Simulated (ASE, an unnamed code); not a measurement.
# Relaxing AlH2PbO2F3(011) slab (72 atoms), part 2 of 2

Aim: bring AlH2PbO2F3(011) slab (72 atoms) to a nearby minimum of the energy and see what moves.

unnamed code; Kohn-Sham DFT, RPBE, PAW (set soft_2), plane waves.

The cell: 8 Al, 16 H, 8 Pb, 16 O and 24 F. Spin–orbit coupling is left out.

So far. Step 3 (Relaxation): The relaxation changed the energy by -82.6 meV/atom, and atoms moved by 0.30 Å r.m.s., 0.73 Å at most.

## Step 4: Local order after relaxation

Normalised to the volume that the atoms fill. Pair distribution functions g(r), in bins of 0.2 Å:

| r (Å) | total | F-F | F-H | F-O | F-Al | F-Pb | H-H |
| --- | --- | --- | --- | --- | --- | --- | --- |
| 0.90 | 2.00 | 0.00 | 0.00 | 0.00 | 0.00 | 0.00 | 0.00 |
| 1.10 | 0.13 | 0.00 | 0.00 | 0.00 | 0.00 | 0.00 | 0.00 |
| 1.30 | 0.00 | 0.00 | 0.00 | 0.00 | 0.00 | 0.00 | 0.00 |
| 1.50 | 0.00 | 0.00 | 0.00 | 0.00 | 0.00 | 0.00 | 0.00 |
| 1.70 | 1.06 | 0.00 | 4.63 | 0.00 | 5.10 | 0.00 | 0.00 |
| 1.90 | 1.40 | 0.00 | 0.59 | 0.00 | 9.12 | 0.00 | 0.00 |
| 2.10 | 0.20 | 0.00 | 0.00 | 0.00 | 0.00 | 0.00 | 0.00 |
| 2.30 | 0.22 | 0.00 | 0.00 | 0.00 | 0.00 | 0.70 | 0.00 |
| 2.50 | 1.15 | 2.50 | 0.00 | 1.23 | 0.00 | 2.47 | 0.00 |
| 2.70 | 1.76 | 2.25 | 0.90 | 5.29 | 0.00 | 1.89 | 1.56 |
| 2.90 | 1.41 | 1.27 | 2.80 | 0.85 | 0.00 | 1.42 | 2.17 |
| 3.10 | 0.99 | 0.82 | 1.76 | 0.69 | 0.00 | 1.90 | 0.91 |
| 3.30 | 1.03 | 0.36 | 1.45 | 1.00 | 0.00 | 1.44 | 0.85 |
| 3.50 | 0.76 | 0.32 | 1.31 | 0.17 | 0.32 | 0.31 | 0.49 |
| 3.70 | 0.76 | 0.76 | 0.07 | 1.56 | 0.28 | 0.72 | 0.00 |
| 3.90 | 0.78 | 1.22 | 0.25 | 0.93 | 2.14 | 0.66 | 0.37 |
| 4.10 | 1.05 | 0.64 | 0.82 | 0.29 | 1.31 | 0.93 | 1.39 |
| 4.30 | 0.69 | 0.35 | 1.53 | 0.31 | 0.22 | 0.86 | 0.95 |
| 4.50 | 0.61 | 1.34 | 0.69 | 0.20 | 0.87 | 0.40 | 0.59 |
| 4.70 | 0.55 | 0.30 | 0.31 | 0.63 | 1.88 | 0.98 | 0.00 |
| 4.90 | 0.66 | 0.88 | 0.20 | 1.46 | 1.73 | 0.91 | 0.00 |
| 5.10 | 1.14 | 1.63 | 0.60 | 1.52 | 0.69 | 1.07 | 2.06 |
| 5.30 | 0.67 | 0.56 | 1.05 | 1.06 | 0.43 | 0.42 | 0.53 |
| 5.50 | 0.82 | 0.39 | 1.54 | 1.21 | 0.13 | 0.26 | 1.47 |
| 5.70 | 0.85 | 0.91 | 1.06 | 0.70 | 1.08 | 0.36 | 1.17 |
| 5.90 | 0.87 | 0.72 | 0.97 | 0.54 | 1.37 | 0.85 | 0.77 |
| 6.10 | 0.69 | 0.46 | 0.93 | 0.37 | 0.11 | 0.84 | 0.79 |
| 6.30 | 0.62 | 0.83 | 0.32 | 0.35 | 0.70 | 0.35 | 0.74 |

## Step 5: Single point at the relaxed geometry

The electronic structure is read at the final geometry, in a run of its own.

input.yaml

```yaml
crystal:
  lattice:
    - [10.114, 0.0, 0.0]
    - [-1.82429, 10.19163, 0.0]
    - [0.0, 0.0, 21.32372]
  atoms:
    - { symbol: Al, position: [0.36789, 0.71661, 0.41047] }
    - { symbol: Al, position: [0.05625, 0.24714, 0.35965] }
    - { symbol: H, position: [0.06021, 0.61342, 0.45333] }
    - { symbol: H, position: [0.36938, 0.34807, 0.32745] }
    [... 62 atom lines left out ...]
    - { symbol: F, position: [0.63343, 0.25189, 0.54738] }
    - { symbol: F, position: [0.55533, 0.60882, 0.59624] }
    - { symbol: F, position: [0.58294, 0.04888, 0.62435] }
    - { symbol: F, position: [0.59765, 0.82706, 0.54552] }
    - { symbol: F, position: [0.77413, 0.07209, 0.53699] }
    - { symbol: F, position: [0.89322, 0.78292, 0.6225] }
kpoints:
  mp_grid: { grid: [2, 1, 1] }
hamiltonian:
  xc: rpbe
scf:
  occupations: { method: gaussian, width: 0.05 }
output:
  forces: true
  populations: true
  dos:
    method: { smearing: { sigma: 0.08 } }
    de: 0.1
    projected: { site_lists: { Al: [Al], F: [F], H: [H], O: [O], Pb: [Pb] } }
  eigenvalues: true
  write_density: true
  write_potential: true
  volumetric_format: npy
```

Started as:

```bash
$ dft run input.yaml --threads 4 --pin off --max-ram 8192MiB --backend cpu --events-out ev --progress --plain --runs-dir out
```

Numbers of over 12 decimals in the logs are rounded to 6 here.

Log:

```text
[...]
Crystal: 72 atoms, lattice volume = 2198.010 Å³
Basis set: ecut = 420 eV, 42963 PW (Γ), exchange–correlation on 144×144×288 points (8 copies of the dense FFT grid, shifted against one another)
Bands: 280, of which v1, the nominal top of the filled ones, is band 208 counted from 1 (207 counted from 0)
Symmetry: 1 space group operations
[...]
k-points: 2
[...]
SCF iter   1: F=—  HF=-128543.367289 eV  |F-HF|=—  |Δ(HF+E_count)|=         —  Δρ=1.71e-2  dr2=1.31e1  ethr=1.77e-3  ⟨swp⟩=6.0  Hψ=2460  notcnv=0  defer=59
[...]
SCF iter  27: F=-128542.681395 eV  HF=-128542.681394 eV  |F-HF|=5.43e-7  |Δ(HF+E_count)|=   4.56e-7  Δρ=1.46e-6  dr2=5.80e-8  ethr=2.40e-11  ⟨swp⟩=22.5  Hψ=5291  notcnv=0
SCF 1 converged in 27 iterations: F = -128542.681395 eV  dr2 = 5.80e-8
[...]
WARN: The output density's exchange-correlation potential varies sharply where the density is thin. Do not read a vacuum level from v_tot or v_xc, or from such a field of the output density. On a cell that repeats whose density bears no net charge and no dipole along the vacuum's axis use v_es (v_loc + v_h of the components); [...]
SCF converged after 27 iterations
Free energy (F): -128542.681395 eV
[...]
Internal energy: -128542.632028 eV  (E = F + TS)
E sigma→0 (E₀):  -128542.656711 eV
Entropy (-TS):   -0.049366 eV (-0.686 meV/atom)
Fermi energy:    -2.232895 eV
[...]
--- Forces (eV/Å), atoms counted from 1 ---
  atom   1  Al    -0.50171193     0.50150869    -1.07792654
  atom   2  Al    -0.14320298    -0.48009755     2.88467294
  atom   3  H     -0.00101180    -0.00352536    -0.00258915
  atom   4  H     -0.23545870    -0.13905049     0.20196619
  atom   5  H      1.31383462    -0.63527278    -0.52291960
  atom   6  H     -0.03145829     0.41858666    -0.64803141
  atom   7  Pb     0.00317359    -0.01450711     0.00779404
  atom   8  Pb     0.00194902     0.00459118     0.00023144
  atom   9  O     -0.00137699    -0.00658761    -0.00262414
  atom  10  O     -0.00161104     0.00972449    -0.00167837
  atom  11  O     -0.86955542     0.40189575     1.19149377
  atom  12  O      0.72362281     1.10906757    -0.83180132
  atom  13  F     -0.47448808     0.68630713     0.42825498
  atom  14  F     -0.07156427     0.01856499    -0.67577617
[...]
atom  71  F     -0.00327516     0.00567902    -0.00270477
  atom  72  F      0.00351804    -0.00366776    -0.00882575
  max |Σ_I F_I| component: 8.84e-5 eV/Å
--- Band table (eV) ---
[...]
--- Löwdin populations: 72 sites ---
  site symbol       q [e]
     0     Al      1.5895
     1     Al      1.6216
     2      H      0.6001
[...]
71      F      7.5407
  spilling = 0.005316 (of n_electrons = 416.000000)
```

The job ended after 65 s (4 threads of Arm Neoverse V2, shared host; peak memory 5.5 GiB; 4.3 min of CPU time).

The program notes that the exchange-correlation potential is rough where the density is thin.

The run gave:

| Property | Result |
| --- | --- |
| free energy | -128542.6814 eV |
| free energy per atom | -1785.3150 eV/atom |
| SCF cycles | 27 |
| r.m.s. force component | 0.5285 eV/Å |
| longest force | 3.005 eV/Å |
| Fermi energy | -2.233 eV |
| levels partly filled by over 2 per cent | 6 |
| spilling of the projection | 0.005316 |

Length of the force by element:

| element | coordination | atoms | mean length of the force (eV/Å) | spread | least | most |
| --- | --- | --- | --- | --- | --- | --- |
| Al | all | 8 | 1.09 | 1.20 | 0.0282 | 3.01 |
| F | all | 24 | 0.508 | 0.556 | 0.0071 | 1.53 |
| H | all | 16 | 0.380 | 0.597 | 0.0025 | 1.79 |
| O | all | 16 | 0.518 | 0.915 | 0.0041 | 2.73 |
| Pb | all | 8 | 0.0193 | 0.0084 | 0.005 | 0.0312 |

Löwdin charges by element (they lack the spilled electrons, 0.031 e an atom on average):

| element | coordination | atoms | mean charge (e) | spread | least | most |
| --- | --- | --- | --- | --- | --- | --- |
| Al | all | 8 | 1.36 | 0.041 | 1.31 | 1.41 |
| F | all | 24 | -0.518 | 0.0334 | -0.565 | -0.423 |
| H | all | 16 | 0.362 | 0.0833 | 0.141 | 0.410 |
| O | all | 16 | -0.714 | 0.0264 | -0.734 | -0.648 |
| Pb | all | 8 | 1.18 | 0.069 | 1.06 | 1.23 |

Density of states as counts of states in windows of 1 eV (from the Fermi level), total and the larger projections:

| from (eV) | to (eV) | total | F p | O p | Pb p | Pb s |
| --- | --- | --- | --- | --- | --- | --- |
| -10 | -8 | 0.0 | 0.0 | 0.0 | 0.0 | 0.0 |
| -8 | -7 | 12.0 | 1.8 | 4.2 | 0.1 | 4.1 |
| -7 | -6 | 18.0 | 3.9 | 6.4 | 0.1 | 4.5 |
| -6 | -5 | 21.9 | 8.4 | 7.6 | 0.4 | 1.4 |
| -5 | -4 | 28.5 | 20.3 | 3.9 | 0.8 | 0.6 |
| -4 | -3 | 48.4 | 36.2 | 7.7 | 1.5 | 0.5 |
| -3 | -2 | 53.5 | 35.2 | 14.1 | 1.2 | 0.9 |
| -2 | -1 | 42.5 | 17.9 | 21.0 | 1.3 | 1.2 |
| -1 | 0 | 31.3 | 11.8 | 14.9 | 1.2 | 1.4 |
| 0 | 1 | 3.9 | 0.7 | 1.4 | 0.1 | 0.1 |
| 1 | 3 | 0.0 | 0.0 | 0.0 | 0.0 | 0.0 |
| 3 | 4 | 11.7 | 0.6 | 0.5 | 6.5 | 0.1 |
| 4 | 5 | 11.0 | 0.4 | 0.7 | 8.2 | 0.1 |

The curve was stored every 0.10 eV, coarse against its broadening of 0.08 eV, so these counts are rough.

Between -23 and -10 eV lie 160 more states.

The levels nearest the highest filled one (over half full), pooled over k-points and spins:

| level less the highest filled one (eV) | occupation |
| --- | --- |
| -0.132 | 2 |
| -0.0502 | 1.93 |
| -0.021 | 1.66 |
| -0.0205 | 1.65 |
| -0.0061 | 1.41 |
| 0 | 1.28 |
| 0.0821 | 0.05 |
| 0.0944 | 0.021 |
| 0.323 | 0 |
| 3.34 | 0 |
| 3.35 | 0 |
| 3.47 | 0 |

Planar average of the electrostatic potential energy along the normal, with the Fermi level as zero, after a running mean with a triangular window 4 Å wide at its base:

| height (Å) | potential energy (eV) |
| --- | --- |
| 0.0 | 6.14 |
| 0.6 | 6.23 |
| 1.2 | 6.32 |
| 1.8 | 6.41 |
| 2.4 | 6.50 |
| 3.0 | 6.59 |
| 3.7 | 6.70 |
| 4.3 | 6.78 |
| 4.9 | 6.81 |
| 5.5 | 6.57 |
| 6.1 | 5.88 |
| 6.7 | 4.59 |
| 7.3 | 2.97 |
| 7.8 | 1.37 |
| 8.4 | 0.01 |
| 9.0 | -0.92 |
| 9.6 | -1.47 |
| 10.2 | -1.53 |
| 11.0 | -1.16 |
| 11.6 | -0.85 |
| 12.1 | -0.93 |
| 12.7 | -1.34 |
| 13.3 | -1.69 |
| 13.9 | -1.30 |
| 14.5 | 0.06 |
| 15.1 | 1.99 |
| 15.7 | 3.75 |
| 16.3 | 4.88 |
| 16.9 | 5.37 |
| 17.5 | 5.53 |
| 18.2 | 5.66 |
| 18.8 | 5.75 |
| 19.4 | 5.84 |
| 20.0 | 5.93 |
| 20.6 | 6.02 |
| 21.2 | 6.11 |

Electrostatic potential energy in the cb plane at fractional x = 0.381, with atoms of Al and H and F and Pb and O within 0.2 Å of it. With pseudopotentials it is smooth inside the atoms' cores, unlike the true potential.

Ten even steps from '0' (-35 eV) to '9' (6 eV), each cell a mean:
```
99999999999887677899999998899999999999999999
99999999999988778899999999899999999999999999
99999999999988888899999999999999999999999999
99999999998888842589998568999999999999999999
99999999876567600178882005999999999999999999
99999999755546741466671005999999999999999999
99999998646755787644467468999999999999999999
99999721455546888644468899999999999999999999
99999400176567888754578999999999999999999999
99999721588888888877778888888899999999999999
99999999999988888888788876678889999999999999
99999999999887777888888731015888999999999999
99999999999875224788988400001688999999999999
99999889998873002688987301201688999999999999
99998647898874113688888510003788999999999999
99998305899887656887214763347889999999999999
99998767899988888885001787788899999999999999
99999888999999889997204888889999999999999999
99999999999999999999888899999999999999999999
99999998878999999999988889999999999999999999
99999997314889999999998887899999999999999999
99999996102888888999999851389999999999999999
99999998546887778899999851489999999999999999
99999999999887667899999887899999999999999999
```
Columns run along c (16.0 Å, from fractional 0.22 to 0.98 of the cell; values clipped at the 3rd and 97th percentile), rows up along b (10.4 Å). Atoms in or near the plane, at fractional coordinates: Al at (0.41, 0.72), H at (0.33, 0.35), F at (0.34, 0.64), Pb at (0.67, 0.44), O at (0.58, 0.30), F at (0.62, 0.78).

Valence density in the cb plane at fractional x = 0.381, with atoms of Al and H and F and Pb and O within 0.2 Å of it. It is the smooth field of the valence electrons, not physical close to the nuclei.

Ten steps, logarithmic in the rise over the least value, from '0' (0.00 × 1e0 e/Å³) to '9' (9.37 × 1e0 e/Å³), each cell a mean:
```
00000000000000000001222210000001110000000000
00000000000000000001122210000000000000000000
00000000000000011111123431001121100000000000
00000000000000112211246753112565310000000000
00000000000000112222358874224898520000000000
00000000000001122111346763225898520000000000
00000000000023432111233432123565310000000000
00000000000258863111222221122222100000000000
00000000000269974212333222332110000000000000
00000000000258863112333223443211110000000000
00000000000023421011232212444222332100000000
00000000000001100001233212232234665310000000
00000000000000000012344321111247887521000000
00000000000011100012466421111247998521000000
00000000000123210012455422344346886420000000
00000000000134310011233223577643443210000000
00000000000123210001111113689742211000000000
00000000000011110000000012577631000000000000
00000000000001111100000001244321000000000000
00000000000001234320000001111111211000000000
00000000000002467631000111111124442100000000
00000000000002578631111122110136763100000000
00000000000001466531122122100136753100000000
00000000000000123211222211000123432000000000
```
Columns run along c (16.0 Å, from fractional 0.11 to 0.86 of the cell), rows up along b (10.4 Å). Atoms in or near the plane, at fractional coordinates: Al at (0.41, 0.72), H at (0.33, 0.35), F at (0.34, 0.64), Pb at (0.67, 0.44), O at (0.58, 0.30), F at (0.62, 0.78).

Mean Löwdin charges: Al +1.36, F -0.52, H +0.36, O -0.71, Pb +1.18 e (they miss 0.53 % of the electrons, so they add up to more than the cell's charge). The potential slopes across the vacuum by 0.15 eV/Å: the slab bears a dipole, and with periodic images along the normal there is no flat vacuum level to read.

Local excerpt of 10 atoms (numbers count through the whole input) about Al38, picked at random; x, y, z are measured from there.

| atom | x | y | z | distance (Å) | Löwdin charge (e) | Fx | Fy | Fz (eV/Å) |
| --- | --- | --- | --- | --- | --- | --- | --- | --- |
| Al38 | 0.00 | 0.00 | 0.00 | 0.00 | 1.38 | -0.56 | -0.58 | 2.90 |
| F52 | 1.28 | 1.19 | -0.41 | 1.79 | -0.43 | -0.15 | -0.49 | -1.12 |
| F54 | -0.48 | 0.80 | 1.54 | 1.80 | -0.53 | -0.03 | 0.31 | -0.60 |
| F50 | 1.27 | -1.01 | 0.81 | 1.81 | -0.52 | -0.10 | -0.02 | -0.57 |
| O12 | -1.18 | -1.47 | 0.36 | 1.92 | -0.68 | 0.72 | 1.11 | -0.83 |
| H4 | -2.10 | 0.99 | -0.70 | 2.43 | 0.14 | -0.24 | -0.14 | 0.20 |
| H6 | -2.13 | -1.44 | 0.62 | 2.64 | 0.40 | -0.03 | 0.42 | -0.65 |
| H40 | 2.96 | 1.03 | -0.67 | 3.20 | 0.14 | -0.21 | -0.13 | 0.12 |
| H42 | 2.93 | -1.42 | 0.60 | 3.31 | 0.40 | -1.15 | 0.43 | -0.31 |
| Pb43 | -0.18 | -2.43 | 2.36 | 3.39 | 1.23 | 0.01 | -0.02 | 0.01 |

## Step 6: Summary of results

```json
{
  "energy change in the relaxation": "-82.63 meV/atom",
  "r.m.s. displacement": "0.296 Å",
  "largest displacement": "0.733 Å",
  "free energy per atom": "-1785.3150 eV/atom",
  "r.m.s. force component": "0.5285 eV/Å",
  "wall time of the 3 DFT runs": "6.9 min"
}
```

In words: Relaxation lowers the energy by 82.6 meV/atom and moves atoms by 0.30 Å r.m.s.; the r.m.s. force component goes from 1.0 to 0.53 eV/Å, held atoms included. From the first step to the last the energy fell by 5.949 eV, and the largest move was 0.73 Å (O64, with 1 other atom within 2 % of it). 6 levels are partly filled by over 2 % (on the run's k-points), and the list of levels jumps by 3.0 eV between +0.32 and +3.34 eV: the Fermi level sits among few, sparse states, as at a band edge, among defect levels or in a metal whose levels bunch into shells on a coarse mesh.

What to keep in mind: The slab bears a dipole and has periodic images along its normal, so a spurious field crosses the vacuum. 26 atoms were held in place, and force statistics include the forces on them.

[Logs are printed without paths, hosts, clocks, repeated set-up lines and the standing remarks that a program may print on its own settings, such as how far it seeks lower states.]

[Hosts, paths, dates, database ids (printed as entryN), source tags and the programs' standing remarks are cut or masked in the printed files.]
